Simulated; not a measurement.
# The valence band of GaAs as photoemission sees it, part 2 of 2

Aim: the valence spectrum of GaAs from He I to hard X-rays, and which orbitals make each feature.

What experiments report for this system:
- Band energy, binding energy of the Ga-dominated valence-band density-of-states peak, Fermi level placed at mid-gap: 7.8 eV (angle-integrated standing-wave hard X-ray photoemission at about 2.7 keV; undoped (001) single crystal, HCl etched; approximate peak position used to align experiment and theory; 20 K; Energy zero not measured: Fermi level placed at middle of calculated gap, axis calibrated on valence band maximum; peak used to align with theory; resolution about 0.3 eV). “Element- and momentum-resolved electronic structure of the dilute magnetic semiconductor manganese doped gallium arsenide”, 2018, pmc:6098022.
- Spin–orbit splitting, cubic Dresselhaus coefficient gamma of the conduction band, H = gamma sum sigma_i k_i (k_{i+1}^2 - k_{i+2}^2); spin splitting is twice the precession term: 24 eV A3 (earlier experiment quoted by the authors; bulk GaAs; Literature value quoted in passing in the theory discussion; factor-of-two convention (gamma versus 2 gamma) differs between sources; sign not determined). Quoted in “Weak Antilocalization and Spin Precession in Quantum Wells”, 1996, arxiv:cond-mat/9602068.

DFT, PBEsol, plane-wave PAW, default files, scalar-relativistic (the session's first sound run).

So far, gap on the path (eV): step 2 (the base run) 0.443.

**3. With spin–orbit coupling**

This step: DFT, PBEsol, plane-wave PAW, default files, with spin-orbit coupling.

Spin–orbit coupling splits and shifts levels of heavy atoms, so the bands are solved again with spinors.

The input, input.yaml:

```yaml
crystal:
  lattice:
    - [0.0, 2.82685, 2.82685]
    - [2.82685, 0.0, 2.82685]
    - [2.82685, 2.82685, 0.0]
  atoms:
    - { symbol: As, position: [0.75, 0.75, 0.75] }
    - { symbol: Ga, position: [0.0, 0.0, 0.0] }
kpoints:
  mp_grid: { grid: [12, 12, 12] }
  band_path:
    path:
      - [[0.0, 0.0, 0.0], [-0.5, -0.5, 0.0], [-0.375, -0.375, 0.25]]
      - [[-0.375, 0.0, 0.375], [0.0, 0.0, 0.0], [0.0, 0.0, 0.5], [-0.5, -0.25, 0.25], [-0.5, -0.5, 0.0]]
    npoints: 15
scf:
  occupations: { method: fermi_dirac, width: 0.05 }
  n_extra_bands: 16
hamiltonian:
  xc: pbesol
  pseudopotentials: { kind: paw_fr }
output:
  forces: true
  stress: true
  dos:
    projected: true
    de: 0.05
    e_range: [-36, 12]
    nscf_kmesh: { grid: [20, 20, 20] }
    method: { smearing: { sigma: 0.08, scheme: gaussian } }
  fatbands: true
magnetization:
  noncollinear: true
  spin_orbit: true
```

Launch:

```sh
dft run input.yaml --threads 2 --pin off --max-ram 4096MiB --backend cpu --events-out ev --progress --plain --runs-dir out
```

Numbers of over 12 decimals in the logs are rounded to 6 here.

Output:

```text
[...]
non-collinear run that drives no moment, with spin-orbit: no starting moment large enough to seed its density (crystal.atoms[].spin), no starting occupations that ask for one, no magnetisation constraint and no magnetic field, so the semilocal B_xc is pinned to zero
Crystal: 2 atoms, lattice volume = 45.179 Å³
Basis set: ecut = 420 eV, 893 PW (Γ), exchange–correlation on 54×54×54 points (8 copies of the dense FFT grid, shifted against one another)
Bands: 44, of which v1, the nominal top of the filled ones, is band 28 counted from 1 (27 counted from 0)
Symmetry: 24 space group operations + 24 with time reversal
[...]
k-points: 72 of 1728 (time reversal used)
Projection manifold: j_resolved (fully-relativistic pseudo-atomic orbitals)
[...]
SCF iter   1: F=—  HF=-8557.155882 eV  |F-HF|=—  |Δ(HF+E_count)|=         —  Δρ=3.79e-2  dr2=4.03e-1  dr2_m=0.00e0 (ungated)  ethr=3.10e-3  |M|=0.00e0 ∫|m|=0.00e0 μB  |m|>n=0.0e0 m-floor=0.0e0 τ_xc=0.0e0  β_m=0.30  ⟨swp⟩=6.6  Hψ=18822  notcnv=0  defer=281
[...]
SCF iter   8: F=-8557.057337 eV  HF=-8557.057337 eV  |F-HF|=5.07e-10  |Δ(HF+E_count)|=   5.61e-8  Δρ=2.06e-6  dr2=8.21e-10  dr2_m=0.00e0 (ungated)  ethr=3.57e-10  |M|=0.00e0 ∫|m|=0.00e0 μB  |m|>n=0.0e0 m-floor=0.0e0 τ_xc=0.0e0  ⟨swp⟩=9.7  Hψ=15991  notcnv=0
SCF 1 converged in 8 iterations: F = -8557.057337 eV  dr2 = 8.21e-10
[...]
NSCF: frozen V_eff on 92 k-points
[...]
SCF converged after 8 iterations
Magnetization: |M| = 0.0000 μB,  M = (+0.0000, +0.0000, +0.0000) μB
Absolute magnetization: 0.0000 μB (∫|m|)
  site 0: m = (+0.0000, +0.0000, +0.0000) μB, |m| = 0.0000 μB  (R = 1.01 Å)
  site 1: m = (+0.0000, +0.0000, +0.0000) μB, |m| = 0.0000 μB  (R = 1.01 Å)
Free energy (F): -8557.057337 eV
[...]
Internal energy: -8557.057304 eV  (E = F + TS)
E sigma→0 (E₀):  -8557.057320 eV
Entropy (-TS):   -0.000033 eV (-0.017 meV/atom)
Fermi energy:    8.354710 eV
[...]
--- Stress (GPa, compression-positive) ---
        0.201742       0.000000       0.000000
        0.000000       0.201742       0.000000
       -0.000000       0.000000       0.201742
  P = ⅓ Tr σ = 0.2017 GPa (2.017 kbar)
--- Band table (eV; the first three rows and the last of 72) ---
  k-point 0: bands = [... 24 lower, 8.1595, 8.1595, 8.1595, 8.1595, 8.4930, 8.4930, 11.6237, 11.6237, ... 12 higher]
  k-point 1: bands = [... 24 lower, 7.8274, 7.8274, 8.0424, 8.0445, 9.3598, 9.3598, 11.8091, 11.8091, ... 12 higher]
  k-point 2: bands = [... 24 lower, 7.5561, 7.5561, 7.7702, 7.7734, 9.6252, 9.6252, 12.2323, 12.2323, ... 12 higher]
  k-point 71: bands = [... 24 lower, 4.4136, 4.5354, 4.6561, 4.6961, 12.5172, 12.6791, 12.7197, 12.7246, ... 12 higher]
```

It took 73 s on 2 threads of AMD EPYC 7R43, shared host; peak memory 0.79 GiB; 2.4 min of CPU time.

Numbers from this step:

* free energy: -8557.0573 eV
* Fermi energy: 8.355 eV
* gap by band count: 0.3335 eV
* pressure: 0.2017 GPa
* DOS at the Fermi level: 4.00e-4 states/eV/cell
* gap on the path: 0.3330 eV

Electronic bands along the path, in eV, zero at the Fermi level; v1 is the highest filled band, c1 the lowest empty one:

```csv
point,v4,v3,v2,v1,c1,c2,c3,c4
Γ,-0.21,-0.21,-0.21,-0.21,0.12,0.12,3.25,3.25
0.47 of the way,-1.96,-1.96,-1.84,-1.84,1.69,1.69,2.93,2.93
X,-3.06,-3.06,-2.98,-2.98,1.03,1.03,1.26,1.26
0.47 of the way,-3.52,-3.49,-2.92,-2.92,1.22,1.22,2.04,2.07
U,-4.25,-4.20,-2.60,-2.60,1.55,1.55,4.21,4.28
jump to K,-4.25,-4.20,-2.60,-2.60,1.55,1.55,4.21,4.28
0.53 of the way,-2.62,-2.56,-0.91,-0.91,2.23,2.29,4.17,4.22
Γ,-0.21,-0.21,-0.21,-0.21,0.12,0.12,3.25,3.25
0.47 of the way,-1.06,-1.06,-0.85,-0.84,1.11,1.11,4.13,4.13
L,-1.58,-1.58,-1.37,-1.37,0.60,0.60,4.23,4.23
0.47 of the way,-3.48,-3.43,-2.19,-2.17,2.50,2.55,3.75,3.76
W,-3.96,-3.84,-3.72,-3.68,4.14,4.30,4.35,4.35
0.53 of the way,-3.51,-3.42,-3.37,-3.34,1.99,2.03,2.21,2.28
X,-3.06,-3.06,-2.98,-2.98,1.03,1.03,1.26,1.26
```

Of the projections kept (As s, As p, Ga s, Ga p, not projected), the largest for each band there; the rest of the weight can lie on other orbitals:

```csv
point,v4,v3,v2,v1,c1,c2,c3,c4
Γ,As p 0.86,As p 0.86,As p 0.86,As p 0.86,Ga s 0.59,Ga s 0.59,Ga p 0.85,Ga p 0.85
X,As p 0.65,As p 0.65,As p 0.64,As p 0.64,Ga p 0.67,Ga p 0.67,As p 0.45,As p 0.45
U,As p 0.58,As p 0.57,As p 0.66,As p 0.66,Ga p 0.38,Ga p 0.40,As p 0.33,As p 0.33
K,As p 0.58,As p 0.57,As p 0.66,As p 0.66,Ga p 0.38,Ga p 0.40,As p 0.33,As p 0.33
Γ,As p 0.86,As p 0.86,As p 0.86,As p 0.86,Ga s 0.59,Ga s 0.59,Ga p 0.85,Ga p 0.85
L,As p 0.73,As p 0.73,As p 0.73,As p 0.73,Ga s 0.37,Ga s 0.37,Ga p 0.62,Ga p 0.62
```

Maxima picked by a test of local sharpness, so broad peaks and shoulders can be missing; peaks within 0.45 eV of a curve's cut are left out. Valence peaks, by row, the first 40 of 44 rows:

```csv
photon energy (eV),binding energy (eV),height (% of the maximum within 13 eV),main shell,its share (%)
21.2,6.8,63.7,As 4p,94.61
21.2,3.95,68.11,As 4p,85.63
21.2,3.6,68.03,As 4p,86.2
21.2,2.85,99.22,As 4p,87.19
21.2,2.55,100,As 4p,87.84
21.2,2.2,96.56,As 4p,88.7
21.2,1.75,92.11,As 4p,89.92
150,35.3,2226,As 3d,99.95
150,14.9,4160,Ga 3d,99.87
150,11.1,87.33,Ga 3d,52.42
150,6.8,46.5,Ga 4s,47.92
150,3.65,24.25,As 4p,44.09
150,2.85,29.84,As 4p,53.09
150,2.55,29.8,As 4p,53.98
150,2.2,28.71,As 4p,54.63
150,1.75,26.97,As 4p,56.23
1487,35.3,893.5,As 3d,99.96
1487,14.9,1001,Ga 3d,99.14
1487,11,100,As 4s,74.65
1487,6.8,94,Ga 4s,49.98
1487,3.95,51.52,As 4p,66.13
1487,3.65,52.39,As 4p,65.11
1487,2.85,69.55,As 4p,72.65
1487,2.55,69.26,As 4p,74.09
1487,2.2,66.1,As 4p,75.68
1487,1.75,61.47,As 4p,78.7
2984,35.3,283.3,As 3d,99.94
2984,14.95,305.5,Ga 3d,97.22
2984,10.95,100,As 4s,84.53
2984,6.8,87.47,Ga 4s,59.13
2984,3.65,40.28,As 4p,61.44
2984,2.85,51.71,As 4p,70.9
2984,2.55,51.24,As 4p,72.66
2984,2.2,48.67,As 4p,74.59
2984,1.75,44.74,As 4p,78.46
9252,35.3,31.65,As 3d,99.75
9252,14.95,38.8,Ga 3d,79.67
9252,10.95,100,As 4s,90.33
9252,6.8,72.02,Ga 4s,73.96
9252,3.65,21.51,As 4p,44.08
```

Spectra as before, but with a recipe of its own (widths, and in some runs the light), which changes peak heights and what is resolved: Gaussian 0.1 eV, Lorentzian 0.05 eV plus 0.03 times the binding energy, linear light, analyser at 0°, Fermi edge at 20 K; some photon energies differ too.

Side by side:

```csv
quantity,this run,base run,difference
gap on the path (eV),0.33300,0.44300,-0.110
DOS at the Fermi level (states/eV/cell),4.000e-4,0,4.0e-4
```

The two runs differ clearly in the gap on the path: 0.333 eV against 0.443 eV.

**4. With r²SCAN**

This step: DFT, r2SCAN, plane-wave PAW, default files, scalar-relativistic.

The run is repeated with r²SCAN on the same cell, to see how much the levels hang on the functional.

input.yaml, the sections that differ from step 3:

```yaml
scf:
  occupations: { method: fermi_dirac, width: 0.05 }
  n_extra_bands: 8
hamiltonian:
  xc: r2scan
  pseudopotentials: { kind: paw }
output:
  forces: true
  stress: true
  dos:
    projected: true
    de: 0.05
    e_range: [-36, 12]
    nscf_kmesh: { grid: [20, 20, 20] }
  fatbands: true
# crystal, kpoints: as in step 3
# magnetization: removed
```

Output:

```text
[...]
Crystal: 2 atoms, lattice volume = 45.179 Å³
Basis set: ecut = 500 eV, 1139 PW (Γ), exchange–correlation on 120×120×120 points (64 copies of the dense FFT grid, shifted against one another)
Bands: 22, of which v1, the nominal top of the filled ones, is band 14 counted from 1 (13 counted from 0)
Symmetry: 24 space group operations
[...]
k-points: 72 of 1728 (time reversal used)
[...]
SCF iter   1: F=—  HF=-8655.748138 eV  |F-HF|=—  |Δ(HF+E_count)|=         —  Δρ=7.99e-3  dr2=1.10e-2  dr2_τ=4.40e-3  ethr=1.77e-3  ⟨swp⟩=5.7  Hψ=7733  notcnv=0  defer=8
[...]
SCF iter   6: F=-8655.757430 eV  HF=-8655.757430 eV  |F-HF|=3.04e-8  |Δ(HF+E_count)|=   4.34e-7  Δρ=1.22e-5  dr2=8.25e-8  dr2_τ=2.13e-9  ethr=3.57e-10  ⟨swp⟩=7.1  Hψ=8307  notcnv=0
SCF 1 converged in 6 iterations: F = -8655.757430 eV  dr2 = 8.25e-8
[...]
SCF converged after 6 iterations
Free energy (F): -8655.757430 eV
[...]
Internal energy: -8655.757430 eV  (E = F + TS)
E sigma→0 (E₀):  -8655.757430 eV
Entropy (-TS):   -0.000000 eV (-0.000 meV/atom)
Fermi energy:    8.487687 eV
[...]
--- Stress (GPa, compression-positive) ---
        0.514598      -0.000000       0.000000
        0.000000       0.514598       0.000000
       -0.000000       0.000000       0.514598
  P = ⅓ Tr σ = 0.5146 GPa (5.146 kbar)
--- Band table (eV; the first three rows and the last of 72) ---
  k-point 0: bands = [... 10 lower, -5.2721, 7.9364, 7.9364, 7.9364, 8.9523, 11.9871, 11.9871, 11.9871, ... 4 higher]
  k-point 1: bands = [... 10 lower, -5.1856, 6.8080, 7.8201, 7.8201, 9.6929, 12.1621, 12.1621, 12.1706, ... 4 higher]
  k-point 2: bands = [... 10 lower, -4.9341, 5.2456, 7.5448, 7.5448, 9.9643, 12.5562, 12.5562, 13.0482, ... 4 higher]
  k-point 71: bands = [... 10 lower, -2.5849, 1.1488, 4.2944, 4.5027, 12.9704, 13.0075, 13.8557, 14.4300, ... 4 higher]
```

Wall time 28 s (2 threads); peak memory 0.55 GiB; 54 s of CPU time.

This step gave:

```
free energy                                    : -8655.7574 eV
Fermi energy                                   : 8.488 eV
gap by band count                              : 1.016 eV
pressure                                       : 0.5146 GPa
share of occupied states in no projected shell : 0.0021 of the occupied states in the window
DOS at the Fermi level                         : 0 states/eV/cell
gap on the path                                : 1.016 eV
```

Electronic bands along the path, in eV, zero at the Fermi level; v1 is the highest filled band, c1 the lowest empty one:

```csv
point,v4,v3,v2,v1,c1,c2,c3,c4
Γ,-13.78,-0.57,-0.57,-0.57,0.44,3.48,3.48,3.48
0.47 of the way,-12.93,-4.40,-2.19,-2.19,1.81,3.16,6.21,6.21
X,-11.15,-7.56,-3.35,-3.35,1.19,1.38,10.31,10.31
0.47 of the way,-11.14,-7.51,-3.82,-3.25,1.37,2.20,9.39,9.57
U,-11.19,-7.36,-4.54,-2.91,1.71,4.46,7.98,8.03
jump to K,-11.19,-7.36,-4.54,-2.91,1.71,4.46,7.98,8.03
0.53 of the way,-12.84,-4.92,-2.86,-1.18,2.44,4.44,4.45,5.52
Γ,-13.78,-0.57,-0.57,-0.57,0.44,3.48,3.48,3.48
0.47 of the way,-13.14,-4.47,-1.22,-1.22,1.31,4.33,4.33,5.61
L,-11.93,-7.38,-1.76,-1.76,0.80,4.42,4.42,7.73
0.47 of the way,-11.61,-7.23,-3.74,-2.48,2.69,3.96,6.08,7.70
W,-11.10,-7.36,-4.22,-4.01,4.46,4.50,5.34,5.92
0.53 of the way,-11.13,-7.48,-3.77,-3.68,2.18,2.38,8.37,8.56
X,-11.15,-7.56,-3.35,-3.35,1.19,1.38,10.31,10.31
```

Of the projections kept (As s, As p, Ga s, Ga p, not projected), the largest for each band there; the rest of the weight can lie on other orbitals:

```csv
point,v4,v3,v2,v1,c1,c2,c3,c4
Γ,As s 0.59,As p 0.86,As p 0.86,As p 0.86,Ga s 0.59,Ga p 0.85,Ga p 0.85,Ga p 0.85
X,As s 0.69,Ga s 0.52,As p 0.65,As p 0.65,Ga p 0.66,As p 0.45,Ga p 0.62,Ga p 0.62
U,As s 0.68,Ga s 0.52,As p 0.59,As p 0.67,Ga p 0.39,As p 0.32,not projected 0.47,Ga p 0.58
K,As s 0.68,Ga s 0.52,As p 0.59,As p 0.67,Ga p 0.39,As p 0.32,not projected 0.47,Ga p 0.58
Γ,As s 0.59,As p 0.86,As p 0.86,As p 0.86,Ga s 0.59,Ga p 0.85,Ga p 0.85,Ga p 0.85
L,As s 0.61,As p 0.47,As p 0.74,As p 0.74,Ga s 0.38,Ga p 0.62,Ga p 0.62,not projected 0.82
```

The electronic bands as a text plot (rows in eV, shown from -8.6 to 3.5 only):

```
    3.2 |+++  ++                                       +    +
    2.7 |   ++  +       +     +++                     +      +
    2.2 |   ++   ++    +   +++   ++                  +       ++
    1.7 |  +  ++   +  + +++        ++               +         ++
    1.2 | +     ++++++++             +  +++++++    +            +
    0.7 |+                            ++       ++++
    0.2 |
   -0.3 |
   -0.8 |***                     **********
   -1.3 | * *                   *  **   *  ****
   -1.8 |  * *                **  *  *   *     ******
   -2.3 |     **           ***   *  *              * *
   -2.8 |   *   ***      **        *                * **
   -3.3 |    *     ******       *         *          *  *      **
   -3.8 |              *      **  *        *          *  ******
   -4.3 |     *         **  **   *          *          ******
   -4.8 |      *          **
   -5.3 |       *               *
   -5.8 |        *             *             *
   -6.3 |         *           *               *
   -6.8 |                   **                 *
   -7.3 |          *********                    *****************
   -7.8 |
   -8.3 |
         Γ           X  U|K            Γ         L        W     X
```

The two runs compared:

```csv
quantity,this run,base run,difference
gap on the path (eV),1.016,0.44300,0.573
```

One result that differs is the gap on the path, 1.02 eV against 0.443 eV.

At this level the gap is 1.02 eV on the path.

**5. Another try**

In this try the input is made faulty on purpose, to show what that does.

This step: DFT, PBEsol, plane-wave PAW, default files, scalar-relativistic; changed: scf.max_iter = 60.

The input, input.yaml:

```yaml
crystal:
  lattice:
    - [0.0, 2.82685, 2.82685]
    - [2.82685, 0.0, 2.82685]
    - [2.82685, 2.82685, 0.0]
  atoms:
    - { symbol: As, position: [0.75, 0.75, 0.75] }
    - { symbol: Ga, position: [0.0, 0.0, 0.0] }
kpoints:
  mp_grid: { grid: [12, 12, 12] }
scf:
  n_extra_bands: 8
  max_iter: 60
hamiltonian:
  xc: pbesol
  pseudopotentials: { kind: paw }
output:
  forces: true
  stress: true
  dos:
    projected: true
    de: 0.05
    e_range: [-36, 12]
    nscf_kmesh: { grid: [20, 20, 20] }
```

Output:

```text
Error: YAML parse error: `scf.occupations.method` is required: fixed only where the cell keeps a band gap throughout the run, explicit beside scf.occupations.values (under evaluate: without them), else a smearing such as fermi_dirac (scf.occupations.width is optional; its entry in the input reference gives the default)
```

Wall time 0.04 s (2 threads); peak memory 0.03 GiB.

The input was rejected at the start.

The program's message: “Error: YAML parse error: `scf.occupations.method` is required: fixed only where the cell keeps a band gap throughout the run, explicit beside scf.occupations.values (under evaluate: without them), els …”

The change that led to it: scf.occupations = null.

**6. Another try**

In this try the input is made faulty on purpose, to show what that does.

This step: DFT, PBEsol, plane-wave PAW, default files, scalar-relativistic; changed: scf.convergence.dr2_threshold = -1e-06, scf.max_iter = 100.

Changes to input.yaml since step 5:

```diff
@@ -11,4 +11,6 @@
 scf:
+  occupations: { method: fermi_dirac, width: 0.05 }
   n_extra_bands: 8
-  max_iter: 60
+  convergence: { dr2_threshold: -1.0e-06 }
+  max_iter: 100
 hamiltonian:
```

Output:

```text
Error: invalid value for `scf.convergence.dr2_threshold`: must be finite and > 0; got -0.000001 eV
```

Wall time 0.05 s (2 threads); peak memory 0.04 GiB.

The program refused the input before any cycle.

The program's message: “Error: invalid value for `scf.convergence.dr2_threshold`: must be finite and > 0; got -0.000001 eV”

The change that led to it: scf.convergence.dr2_threshold = -1e-06.

**7. Outcome**

```yaml
least_gap_on_the_mesh_and_the_path: 0.44 eV
strongest_listed_peak_within_13_ev_of_the_zero_at_1486p7_ev: 10.9 eV binding, mostly As 4s
strongest_listed_peak_within_13_ev_of_the_zero_at_21p2_ev: 2.6 eV binding, mostly As 4p
pbesol_11_s_on_2_threads: gap 0.44 eV, highest Al Kα peak within 13 eV at 10.9 eV (As 4s)
spin_orbit_73_s_on_2_threads: gap 0.33 eV, highest Al Kα peak within 13 eV at 11.0 eV (As 4s)
r2scan_28_s_on_2_threads: gap 1.02 eV, highest Al Kα peak within 13 eV at 11.7 eV (As 4s)
```

GaAs is an insulator or semiconductor at the base level (gap 0.44 eV), and its valence spectrum changes with photon energy as the shells' cross sections do. At 21.2 eV the valence spectrum has its highest listed peaks within 10.8 eV at 2.6 eV (As 4p) and 6.8 eV (As 4p). At 1486.7 eV the valence spectrum has its highest listed peaks within 13 eV at 2.7 eV (As 4p), 6.8 eV (Ga 4s) and 10.9 eV (As 4s), and the deeper As 3d line at 35.5 eV is higher still (without the spin–orbit splitting that a measurement shows). The shell named is the one with most of the intensity, cross sections included, not always the one with most states there. In the main run, from 1486.7 eV towards hard X-rays the As 4s share grows by 25 points, as its cross section falls more slowly with photon energy than those of the shells it gains on. With spin-orbit coupling on, the gap goes from 0.44 to 0.33 eV. With r²SCAN, the gap goes from 0.44 to 1.02 eV. No difference from the measured values is worked out, since they weren't matched one to one with these outputs. At 21.2 eV the area is led by As 4p (88 %), at 5950 eV by As 4s (30 %), since cross sections fall faster with photon energy for shells of higher angular momentum. Kohn–Sham levels aren't quasiparticle energies, so peak positions are approximate. Semilocal functionals underbind filled localised shells, so the As 3d and Ga 3d peak should lie deeper in a measurement, and spin–orbit coupling splits d and f lines of heavy atoms. Each run has its own recipe for the spectra (widths, photon energies, in some runs the light), so peak heights and places can differ between runs for that reason too. Semilocal Kohn–Sham gaps are too small as a rule. Runs of this task that aren't shown: a run on the same cell and settings as one shown. Where the gap is narrow, the read-outs count from the Fermi level, which lies inside the gap.

[Logs are printed without paths, hosts, clocks, repeated set-up lines and the standing remarks that a program may print on its own settings, such as how far it seeks lower states.]

[Hosts, paths, dates, database ids (printed as entryN), source tags and the programs' standing remarks are cut or masked in the printed files.]

[Maps of the electrostatic potential energy from the program leave out the sawtooth potential of an applied field or a dipole correction, so their vacuum need not be flat; work functions include it.]

[Peak lists hold at most the 14 tallest peaks of each spectrum; further lines can be left out.]
